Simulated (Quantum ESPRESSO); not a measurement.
# Calculated records

**MgS (F-43m): zone-centre phonons**

Symmetry: F-43m, No. 216, cubic system. Conventional cell: a = 5.598 Å, b = 5.598 Å, c = 5.598 Å, α = 90.00°, β = 90.00°, γ = 90.00°. Mg has 4 S at 2.42 Å nearest. Nearest to S lie 4 Mg at 2.42 Å. Farther neighbours and most contacts between anions are not listed.

```
CELL_PARAMETERS angstrom
-2.79923 0.00000 2.79923
0.00000 2.79923 2.79923
-2.79923 2.79923 0.00000
ATOMIC_POSITIONS crystal
Mg 0.00000 0.00000 0.00000
S 0.75000 0.75000 0.75000
```

```
method                                                                 : DFT LDA, scalar-relativistic, plane waves, JTH PAW pseudopotentials
program                                                                : Quantum ESPRESSO 7.5
settings of one run                                                    : cutoff 60 Ry, 8×8×8 k-mesh, fixed occupations, response threshold 1.00e-18, field response on, q point (0, 0, 0)
notes                                                                  : These are harmonic frequencies at zero temperature: anharmonic shifts and linewidths and thermal expansion are left out. The structure comes from a database and need not be the phase that is stable at ambient conditions.
space group after relaxation                                           : F-43m
volume per atom                                                        : 21.9 Å³
gap on the k-mesh                                                      : 3.35 eV
highest optical zone-centre mode (no LO-TO term)                       : 343.7 cm⁻¹
highest mode moved by the LO-TO term                                   : 430.9 cm⁻¹
mean high-frequency dielectric constant                                : 4.20
largest Born charge in size (third of the trace)                       : 1.87 e
mean static dielectric constant                                        : 6.60
imaginary optical modes at the zone centre (no q mesh in this session) : none
```

At the LDA level the optical modes of MgS (F-43m) at the zone centre (no LO-TO term) lie at 344 cm⁻¹. Along the directions run, the highest mode that the macroscopic field moves lies at 431 cm⁻¹.

Wall times in the study that this comes from, which may hold more runs than are used here (LDA, MgS, 2 atoms), on shared hosts:

| program | run | k-mesh | cutoff | hardware | runs | wall time |
| --- | --- | --- | --- | --- | --- | --- |
| Quantum ESPRESSO's pw.x | SCF | 6×6×6 | 60 Ry | 4 MPI ranks of Intel Xeon Platinum 8488C (Sapphire Rapids) | 1 | 4.9 s |
| Quantum ESPRESSO's pw.x | cell relaxation | 8×8×8 | 72 Ry | 4 MPI ranks of Intel Xeon Platinum 8488C (Sapphire Rapids) | 1 | 43 s |
| Quantum ESPRESSO's pw.x | SCF | 8×8×8 | 60 Ry | 4 MPI ranks of Intel Xeon Platinum 8488C (Sapphire Rapids) | 5 | 5.1 to 7.6 s each |
| Quantum ESPRESSO's ph.x | phonons by linear response | 8×8×8 | 60 Ry | 4 MPI ranks of Intel Xeon Platinum 8488C (Sapphire Rapids) | 5 | 80 s to 1.8 min each |
| Quantum ESPRESSO's dynmat.x | zone-centre modes, IR and Raman | 8×8×8 | 60 Ry | 1 thread of Intel Xeon Platinum 8488C (Sapphire Rapids) | 2 | 0.75 to 0.77 s each |

Each time is that of one step. Some steps read the files of earlier runs, which need not all be listed here.

[Host names and launcher messages were left out of these logs when they were recorded.]

[Logs are printed without paths, hosts, clocks, repeated set-up lines and the standing remarks that a program may print on its own settings, such as how far it seeks lower states.]

[Hosts, paths, dates, database ids (printed as entryN), source tags and the programs' standing remarks are cut or masked in the printed files.]
